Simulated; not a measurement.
# Vacancy migration in tantalum: barrier, hop rate and diffusion length from one point on the flank

## Problem

Tantalum that has been cold-worked or quenched holds excess vacancies. Whether an anneal removes them depends partly on how far a vacancy can travel in the time allowed. Each step is an exchange with a neighbouring atom, and its rate is governed by the energy barrier along the path.

Consider one vacancy in a 32-site supercell. The length of the path between two relaxed vacancy positions is known, as is the energy at one point a short way out of the minimum. Both were computed by density-functional theory with the PBE functional. The anneal lasts ten hours at 1000 K.

| quantity | symbol | value | unit | origin |
| --- | --- | --- | --- | --- |
| length of the path in configuration space (all atoms) | $\ell$ | 2.776 | Å | computed [1] |
| path length at an early image | $x_1$ | 0.4625 | Å | computed [1] |
| energy of that image above the minimum | $E_1$ | 0.2265 | eV | computed [1] |
| distance between the two lattice sites, the vacancy's step | $a$ | 2.876 | Å | from the host lattice |
| mass of Ta | $M$ | 180.9 | u | tabulated atomic mass |
| temperature | $T$ | 1000 | K | chosen condition |
| anneal time | $t$ | 36000 | s | chosen condition |

[1] Computed: unnamed code, plane-wave PAW DFT, PBE; nudged elastic band between two relaxed defect structures.

Constants: $e$ = 1.6022×10⁻¹⁹ C; $u$ = 1.6605×10⁻²⁷ kg; $k_B$ = 8.6173×10⁻⁵ eV/K.

(a) What barrier follows if the energy profile is sinusoidal?

(b) What height do two crossing parabolas give, and when is it an upper bound?

(c) What hop rate follows from the sinusoid at the anneal temperature?

(d) How far does the vacancy travel along a chain of such hops?

(e) Which of these answers can be trusted, and how far?

## The sinusoidal barrier

Equal minima a distance $\ell$ apart suggest a periodic energy. Keeping only its lowest Fourier term gives

$$E(x)=E_b\sin^2\!\left(\frac{\pi x}{\ell}\right).$$

The periodic continuation is a convenience, since successive hops are made by different atoms; only the stretch from $0$ to $\ell$ describes this exchange. One point on the flank fixes the height, with the angle in radians:

$$E_b^{\rm sin}=\frac{E_1}{\sin^2(\pi x_1/\ell)}
=\frac{0.2265\ \text{eV}}{\sin^2(\pi\times0.4625/2.776)}
=0.9066\ \text{eV}.$$

The point lies almost exactly one sixth of the way along the path, where $\sin^2(\pi/6)=1/4$. The barrier is therefore close to four times the flank energy, and any error in that energy is also multiplied by four.

## The crossing parabolas

If the flank point is instead taken to lie on a parabola $\tfrac12kx^2$, its curvature is

$$k=\frac{2E_1}{x_1^2}
=\frac{2\times0.2265\ \text{eV}}{(0.4625\ \text{Å})^2}
=2.118\ \text{eV/Å}^2.$$

An equal parabola centred at $\ell$ crosses it at $\ell/2$, at the height

$$E_b^{\rm par}=\frac{k\ell^2}{8}
=\frac{2.118\times2.776^2}{8}\ \text{eV}
=2.040\ \text{eV}.$$

This is an upper bound if $E(x)/x^2$ does not rise between the flank point and the midpoint. The usual rounding of the cusp satisfies that condition, but a path that first stiffens need not.

## The hop rate

Near the minimum the sinusoid becomes $E_b\pi^2x^2/\ell^2$, so its curvature is $2\pi^2E_b/\ell^2$. Dividing by the mass $M$, taking the root and dividing by $2\pi$ gives the attempt frequency

$$\nu=\frac1\ell\sqrt{\frac{E_b^{\rm sin}}{2M}}.$$

The path length counts the motion of all atoms. Because they all have the same mass here, the kinetic energy along the path is exactly $\tfrac12M\dot x^2$, however the motion is shared. The atomic mass of tantalum is thus the right one. In SI units,

$$\nu=\frac{1}{2.776\times10^{-10}\ \text{m}}
\sqrt{\frac{0.9066\times1.6022\times10^{-19}\ \text{J}}
{2\times180.9\times1.6605\times10^{-27}\ \text{kg}}}
=1.77\ \text{THz}.$$

Transition-state theory gives the rate in each direction:

$$\Gamma=\nu\exp\!\left(-\frac{E_b^{\rm sin}}{k_BT}\right)$$

$$\Gamma=1.77\times10^{12}\ \text{s}^{-1}\,
\exp\!\left(-\frac{0.9066}{8.6173\times10^{-5}\times1000}\right)
=4.77\times10^7\ \text{s}^{-1}.$$

## The distance travelled

On a chain the vacancy makes $2\Gamma$ hops per second, each of length $a$. Its mean square displacement is therefore $2a^2\Gamma t$. Setting this equal to $2Dt$ gives

$$D=a^2\Gamma
=(2.876\times10^{-8}\ \text{cm})^2\times4.77\times10^7\ \text{s}^{-1}
=3.95\times10^{-8}\ \text{cm}^2/\text{s}.$$

The root-mean-square distance is

$$L=\sqrt{2Dt}
=\sqrt{2\times3.95\times10^{-8}\times36000}\ \text{cm}
=5.33\times10^5\ \text{nm},$$

or 0.533 mm. The step $a$ is the distance between lattice sites, not the path length $\ell$, because it measures how far the vacancy moves.

| step | symbol | value | unit |
| --- | --- | --- | --- |
| barrier of the sinusoid | $E_b^{\rm sin}$ | 0.9066 | eV |
| curvature of the parabola | $k$ | 2.118 | eV/Å² |
| crossing height of two parabolas | $E_b^{\rm par}$ | 2.040 | eV |
| attempt frequency | $\nu$ | 1.77 | THz |
| hop rate in one direction | $\Gamma$ | 4.77×10⁷ | 1/s |
| diffusion coefficient along a chain of such hops | $D$ | 3.95×10⁻⁸ | cm²/s |
| r.m.s. distance travelled | $L$ | 5.33×10⁵ | nm |

## What the comparison tests

The reference is the climbing image of the converged nudged elastic band, at the same PBE level.

| quantity | model | reference value | unit | model less reference |
| --- | --- | --- | --- | --- |
| barrier: sinusoid against the climbing image of the converged band | 0.9066 | 0.9194 (a) | eV | −0.013 (−1.4 %) |
| barrier: crossing parabolas against the climbing image | 2.040 | 0.9194 (a) | eV | +1.12 (+122 %) |
| hop rate, against the same rate law with the climbing-image barrier and the frequency that it implies | 4.77×10⁷ | 4.15×10⁷ (a) | 1/s | +6.20×10⁶ (+14.9 %) |

(a) Full calculation, as in [1].

The flank point comes from that same band, so the comparison tests the shape of the profile and not the energy scale. The sinusoid passes this test, falling short by 0.013 eV. The full band shows where this small difference comes from. Against a sinusoid of the reference height, its energy is slightly low at one sixth of the path and slightly high at one third. The computed profile is thus a little softer at the foot and broader at the top, and the factor of four magnifies the small deficit at the flank point.

The parabolas are too high by 1.12 eV. Most of this is geometry: at one sixth of the path they give nine times the flank energy, where the sinusoid gives four. Their restoring force keeps growing up to the midpoint, whereas the force on a smooth path falls to zero at the saddle. The bound holds here, but it is too loose for a rate.

The reference hop rate uses the same rate law, so its 14.9 % difference only passes on the difference in barrier. It does not test the attempt frequency.

## How far the rate and distance can be trusted

The larger doubts are shared by the estimate and its reference. An error of roughly 0.1 eV, plausible for the functional and the small cell together, would change the rate at 1000 K by a factor of about three. The distance, which varies as $\sqrt\Gamma$, would change by less than a factor of two. In the small cell the moving atom strains against its periodic images, which can shift the barrier either way.

The one-dimensional frequency also leaves out changes in the transverse vibrations. If these stiffen at the saddle, the true rate is lower than the estimate.

The chain is a simplification too. In the ordinary body-centred cubic form of tantalum, which the site distance fits, a vacancy has eight equivalent neighbours. The three-dimensional walk then gives $D=8a^2\Gamma/6$, which is $4/3$ of the chain value. Self-diffusion of the atoms would further require the vacancy fraction and a correlation factor.

For the anneal, the answer is a travel distance of some tenths of a millimetre along any one direction, unless traps or sinks intervene. In a metal with grains much smaller than this, vacancy mobility should not limit removal, since a vacancy would usually meet a boundary first.

## A neighbouring quantity

The same sinusoid predicts the frequency of the unstable mode at the saddle. The curvature at the top is equal and opposite to that at the minimum, so this imaginary frequency should have the same magnitude as the attempt frequency. A vibrational calculation at the saddle would test the shape of the summit, which the barrier height alone does not settle. The test is of interest in a body-centred cubic metal, where the jumping atom passes through two successive triangles of neighbours and the summit can be flattened or even split in two.

Wall times in the study that this comes from, which may hold more runs than are used here (PBE, Ta, 31 atoms, k-mesh 4×4×4, cutoff 420 eV), all on 4 threads of Arm Neoverse V2, shared host:

| run | runs | wall time |
| --- | --- | --- |
| relaxation of atoms | 2 | 80 to 82 s each |
| nudged elastic band | 1 | 61 min |

[Starting structures of one or more of these runs were taken from the Crystallography Open Database.]
